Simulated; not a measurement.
## Bands, cutoff and cost in G0W0 for Zr3N4 (I-43d)

Wanted: a G0W0 gap for Zr3N4 (I-43d) that is converged in bands and cutoff, or an estimate of the limit.

Calculated with an electronic-structure code; G0W0 on PBE, plane waves, PAW; PAW set soft_1.

Report form: the programs' logs are mostly left out.

### Step 1. The starting structure

The structure is cubic, space group I-43d (No. 220). The conventional cell has a = 6.740 Å, b = 6.740 Å, c = 6.740 Å, α = 90.00°, β = 90.00°, γ = 90.00°. Nearest to Zr lie 8 N at 2.19 to 2.49 Å. Nearest to N lie 6 Zr at 2.19 to 2.49 Å. Farther neighbours and most contacts between anions are not listed.

As a file:

```xyz
14
Lattice="-3.3700 3.3700 3.3700 3.3700 -3.3700 3.3700 3.3700 3.3700 -3.3700" Properties=species:S:1:pos:R:3 pbc="T T T"
Zr    2.5275    0.0000    1.6850
Zr    1.6850    2.5275    0.0000
Zr    0.8425    0.0000    5.0550
Zr    5.0550    0.8425    0.0000
Zr    0.0000    1.6850    2.5275
Zr    0.0000    5.0550    0.8425
N     0.4246    0.4246    0.4246
N    -1.2604    1.2604    4.6304
N    -0.4246    2.9454    0.4246
N     4.6304   -1.2604    1.2604
N     0.4246   -0.4246    2.9454
N     2.1096    2.1096    2.1096
N     2.9454    0.4246   -0.4246
N     1.2604    4.6304   -1.2604
```

The cell and positions come from the Crystallography Open Database and are kept as given unless a step says otherwise.

### Step 2. 137 empty bands, screening to 54 eV

G0W0 replaces the xc potential by the self-energy, built once from these orbitals. Only a window of levels is corrected, while the sums run over the empty bands that the input names. This step takes PAW set soft_1 files.

input.yaml

```yaml
crystal:
  lattice:
    - [-3.37, 3.37, 3.37]
    - [3.37, -3.37, 3.37]
    - [3.37, 3.37, -3.37]
  atoms:
    - { symbol: Zr, position: [0.25, 0.625, 0.375] }
    - { symbol: Zr, position: [0.375, 0.25, 0.625] }
    - { symbol: Zr, position: [0.75, 0.875, 0.125] }
    - { symbol: Zr, position: [0.125, 0.75, 0.875] }
    - { symbol: Zr, position: [0.625, 0.375, 0.25] }
    - { symbol: Zr, position: [0.875, 0.125, 0.75] }
    - { symbol: "N", position: [0.126, 0.126, 0.126] }
    - { symbol: "N", position: [0.874, 0.5, 0.0] }
    - { symbol: "N", position: [0.5, 0.0, 0.374] }
    - { symbol: "N", position: [0.0, 0.874, 0.5] }
    - { symbol: "N", position: [0.374, 0.5, 0.0] }
    - { symbol: "N", position: [0.626, 0.626, 0.626] }
    - { symbol: "N", position: [0.0, 0.374, 0.5] }
    - { symbol: "N", position: [0.5, 0.0, 0.874] }
kpoints:
  mp_grid: { grid: [4, 4, 4] }
hamiltonian:
  xc: pbe
  pseudopotentials: { kind: paw, paw: { folder: soft_1 } }
scf:
  occupations: { method: fixed }
gw:
  n_empty_bands: 137
  ecut_chi: 54
  qp_bands: [v4, c4]
  qp_kpoints: band_edges
  screening: { model: contour_deformation }
```

The run is started by

```sh
> dft run input.yaml --threads 2 --pin off --max-ram 73728MiB --backend cuda --events-out ev --progress --plain --runs-dir out --devices 1 --max-vram 13GiB
```

It took 9.5 s on 1 × NVIDIA H100 80GB HBM3 (shared by 6 runs) with 2 threads of AMD EPYC 7R13 (Zen 3), shared host; peak memory 1.2 GiB; 10 s of CPU time.

Numbers from this step:

| Quantity | Value |
| --- | --- |
| bands summed | 193 |
| RPA ε∞ on this mesh (eigenvalues) | 12.21, 12.21, 12.21 |
| plane waves in the screening matrix | 141 |
| q-points in the mesh | 64 |
| G0W0 gap on the mesh | 1.026 eV |
| k of the valence top | 0, 0, 0 |
| k of the conduction bottom | 0, 0, 0 |
| starting gap on the mesh | 0.6894 eV |
| Z at the valence top | 0.7685 |
| Z at the conduction bottom | 0.8033 |
| least direct G0W0 gap on the computed points | 1.026 eV |

The gap on the mesh goes from 0.69 eV to 1.03 eV, a correction of +0.34 eV. Between the two edge states, bare exchange in place of the xc potential would open the gap by 7.49 eV, and correlation takes back 7.15 eV.

### Step 3. 390 empty bands, screening to 108 eV

Another rung: the empty bands reach about as high as the screening cutoff, so the two stay in balance.

input.yaml, as its differences from that of step 2:

```diff
@@ -28,4 +28,4 @@
 gw:
-  n_empty_bands: 137
-  ecut_chi: 54
+  n_empty_bands: 390
+  ecut_chi: 108
   qp_bands: [v4, c4]
```

Elapsed: 20 s, on 1 × NVIDIA H100 80GB HBM3 (shared by 6 runs) with 2 threads; peak memory 1.6 GiB; 24 s of CPU time.

Numbers from this step:

```
bands summed                                 : 446
RPA ε∞ on this mesh (eigenvalues)            : 11.90, 11.90, 11.90
plane waves in the screening matrix          : 381
q-points in the mesh                         : 64
G0W0 gap on the mesh                         : 1.120 eV
k of the valence top                         : 0, 0, 0
k of the conduction bottom                   : 0, 0, 0
starting gap on the mesh                     : 0.6894 eV
Z at the valence top                         : 0.7591
Z at the conduction bottom                   : 0.7977
least direct G0W0 gap on the computed points : 1.120 eV
```

Against the run with 4×4×4 mesh, 137 empty bands, screening to 54 eV, PAW set soft_1 files, the gap moves by +0.09 eV.

### Step 4. 839 empty bands, screening to 180 eV

input.yaml, as its differences from that of step 3:

```diff
@@ -28,4 +28,4 @@
 gw:
-  n_empty_bands: 390
-  ecut_chi: 108
+  n_empty_bands: 839
+  ecut_chi: 180.0
   qp_bands: [v4, c4]
```

It took 68 s on 1 × NVIDIA H100 80GB HBM3 (shared by 6 runs) with 2 threads; peak memory 2.8 GiB; 87 s of CPU time.

This step gave:

```
bands summed                                 : 895
RPA ε∞ on this mesh (eigenvalues)            : 11.87, 11.87, 11.87
plane waves in the screening matrix          : 887
G0W0 gap on the mesh                         : 1.254 eV
k of the valence top                         : 0, 0, 0
k of the conduction bottom                   : 0, 0, 0
starting gap on the mesh                     : 0.6894 eV
least direct G0W0 gap on the computed points : 1.254 eV
```

Against the run with 4×4×4 mesh, 390 empty bands, screening to 108 eV, PAW set soft_1 files, the gap moves by +0.13 eV.

### Step 5. Changing the k mesh: 2×2×2 mesh, 390 empty bands, screening to 108 eV, PAW set soft_1 files

A second mesh at equal bands and cutoff isolates the sampling error. Bands and cutoff differ from the step before, so it is read against an earlier run that matches them.

input.yaml, as its differences from that of step 4:

```diff
@@ -21,3 +21,3 @@
 kpoints:
-  mp_grid: { grid: [4, 4, 4] }
+  mp_grid: { grid: [2, 2, 2] }
 hamiltonian:
@@ -28,4 +28,4 @@
 gw:
-  n_empty_bands: 839
-  ecut_chi: 180.0
+  n_empty_bands: 390
+  ecut_chi: 108
   qp_bands: [v4, c4]
```

Wall time 7.2 s (1 × NVIDIA H100 80GB HBM3 (shared by 6 runs) with 2 threads); peak memory 1.2 GiB.

This step gave:

| Quantity | Value |
| --- | --- |
| bands summed | 446 |
| RPA ε∞ on this mesh (eigenvalues) | 12.76, 12.76, 12.76 |
| plane waves in the screening matrix | 381 |
| G0W0 gap on the mesh | 1.100 eV |
| k of the valence top | 0, 0, 0 |
| k of the conduction bottom | 0, 0, 0 |
| starting gap on the mesh | 0.6894 eV |
| least direct G0W0 gap on the computed points | 1.100 eV |

Against the run with 4×4×4 mesh, 390 empty bands, screening to 108 eV, PAW set soft_1 files, the gap moves by −0.020 eV.

### Step 6. Changing the frequency model: 4×4×4 mesh, 390 empty bands, screening to 108 eV, plasmon pole, PAW set soft_1 files

A plasmon pole stands in for the full frequency dependence of the screening; this run shows what that costs in accuracy.

input.yaml, as its differences from that of step 5:

```diff
@@ -21,3 +21,3 @@
 kpoints:
-  mp_grid: { grid: [2, 2, 2] }
+  mp_grid: { grid: [4, 4, 4] }
 hamiltonian:
@@ -32,2 +32,2 @@
   qp_kpoints: band_edges
-  screening: { model: contour_deformation }
+  screening: { model: godby_needs }
```

It took 34 s on 1 × NVIDIA H100 80GB HBM3 (shared by 6 runs) with 2 threads; peak memory 2.6 GiB; 55 s of CPU time.

Numbers from this step:

| Item | Value |
| --- | --- |
| bands summed | 446 |
| plasmon-pole fit frequency | 31.76 eV |
| RPA ε∞ on this mesh (eigenvalues) | 11.90, 11.90, 11.90 |
| plane waves in the screening matrix | 381 |
| G0W0 gap on the mesh | 1.059 eV |
| k of the valence top | 0, 0, 0 |
| k of the conduction bottom | 0, 0, 0 |
| starting gap on the mesh | 0.6894 eV |
| least direct G0W0 gap on the computed points | 1.059 eV |

Against the run with 4×4×4 mesh, 390 empty bands, screening to 108 eV, PAW set soft_1 files, the gap moves by −0.06 eV.

### Step 7. Changing the files: 4×4×4 mesh, 390 empty bands, screening to 108 eV, hard PAW files

Other atomic data (hard PAW) test the pseudisation: the cutoff goes from 420 to 870 eV, with the same valence electrons.

This step: G0W0 on PBE, plane waves, PAW.

input.yaml, as its differences from that of step 6:

```diff
@@ -24,3 +24,3 @@
   xc: pbe
-  pseudopotentials: { kind: paw, paw: { folder: soft_1 } }
+  pseudopotentials: { kind: paw, source: dft }
 scf:
@@ -32,2 +32,2 @@
   qp_kpoints: band_edges
-  screening: { model: godby_needs }
+  screening: { model: contour_deformation }
```

Wall time 36 s (1 × NVIDIA H100 80GB HBM3 (shared by 6 runs) with 2 threads); peak memory 2.4 GiB; 47 s of CPU time.

Numbers from this step:

| Quantity | Value |
| --- | --- |
| bands summed | 446 |
| RPA ε∞ on this mesh (eigenvalues) | 11.90, 11.90, 11.90 |
| plane waves in the screening matrix | 381 |
| G0W0 gap on the mesh | 1.117 eV |
| k of the valence top | 0, 0, 0 |
| k of the conduction bottom | 0, 0, 0 |
| starting gap on the mesh | 0.6881 eV |
| least direct G0W0 gap on the computed points | 1.117 eV |

Against the run with 4×4×4 mesh, 390 empty bands, screening to 108 eV, PAW set soft_1 files, the gap moves by −0.002 eV.

### Step 8. The runs together

Times are wall times on 1 × NVIDIA H100 80GB HBM3 (shared by 6 runs) with 2 threads of AMD EPYC 7R13 (Zen 3), shared host, good to a factor of about two.

```
 mesh           files            frequency  bands summed  cutoff (eV)  start (eV)  G0W0 (eV)   time  host memory (GiB)
4×4×4  PAW set soft_1  contour deformation           193           54       0.689      1.026  9.5 s                1.2
4×4×4  PAW set soft_1  contour deformation           446          108       0.689      1.120   20 s                1.6
4×4×4  PAW set soft_1  contour deformation           895          180       0.689      1.254   68 s                2.8
2×2×2  PAW set soft_1  contour deformation           446          108       0.689      1.100  7.2 s                1.2
4×4×4  PAW set soft_1         plasmon pole           446          108       0.689      1.059   34 s                2.6
4×4×4        hard PAW  contour deformation           446          108       0.688      1.117   36 s                2.4
```

How the two edges are built up, in eV (the quasiparticle level is the starting level plus Σx plus Σc less Vxc):

```
      run               edge  start      Σx     Σc     Vxc     Z     QP
193 bands        valence top  16.20  -21.14   3.22  -18.54  0.77  16.83
193 bands  conduction bottom  16.89  -11.13  -3.93  -16.03  0.80  17.85
446 bands        valence top  16.20  -21.14   2.69  -18.54  0.76  16.29
446 bands  conduction bottom  16.89  -11.13  -4.37  -16.03  0.80  17.41
895 bands        valence top  16.20  -21.14   2.38  -18.54  0.75  15.98
895 bands  conduction bottom  16.89  -11.13  -4.55  -16.03  0.80  17.23
```

### Step 9. Results

- 193 bands, 54 eV: 1.026 eV
- 446 bands, 108 eV: 1.120 eV
- 895 bands, 180 eV: 1.254 eV
- estimated limit in bands and cutoff: 1.39 eV
- mesh and start: 4×4×4, PBE

In words: A line in one over the bands through the two highest rungs gives 1.39 eV, +0.13 eV from the top rung; the pair below gives 1.19 eV, so the estimate is still climbing. The rungs stand 0.36 eV (193 bands), 0.27 eV (446 bands) and 0.13 eV (895 bands) from it. From 193 to 895 bands the gap moves by +0.23 eV while the time grows 7.2-fold. Σc changes by −0.85 eV at the valence top and −0.62 eV at the conduction bottom, so the levels themselves move more than the gap between them. On the 2×2×2 mesh in place of 4×4×4 the gap differs by −0.02 eV, of which −0.0001 eV is already in the start. The plasmon-pole model gives −0.06 eV against contour deformation, 14 % of the correction, and saved no time in this program. Hard PAW files move the gap by −0.002 eV at equal bands and cutoff, −0.001 eV of it in the start. The 4×4×4 mesh is coarse for this cell (its supercell is 23 Å along the shortest edge). The RPA ε∞ on it, from the PBE start, is 11.87; such meshes misread the long-range screening, most where the gap is narrow. The many-body steps are scalar-relativistic: spin-orbit coupling is not in them.

[Paths, hosts, dates, memory and timing lines, banners, echoed tables and standing remarks are left out of the program output.]

[Logs are printed without paths, hosts, clocks, repeated set-up lines and the standing remarks that a program may print on its own settings, such as how far it seeks lower states.]

[Runs of the session that timed out or met a known fault of the program may be left out.]

[Cells called generated may have been cut or substituted from an entry of the Crystallography Open Database or the Materials Project.]

[Hosts, paths, dates, database ids (printed as entryN), source tags and the programs' standing remarks are cut or masked in the printed files.]
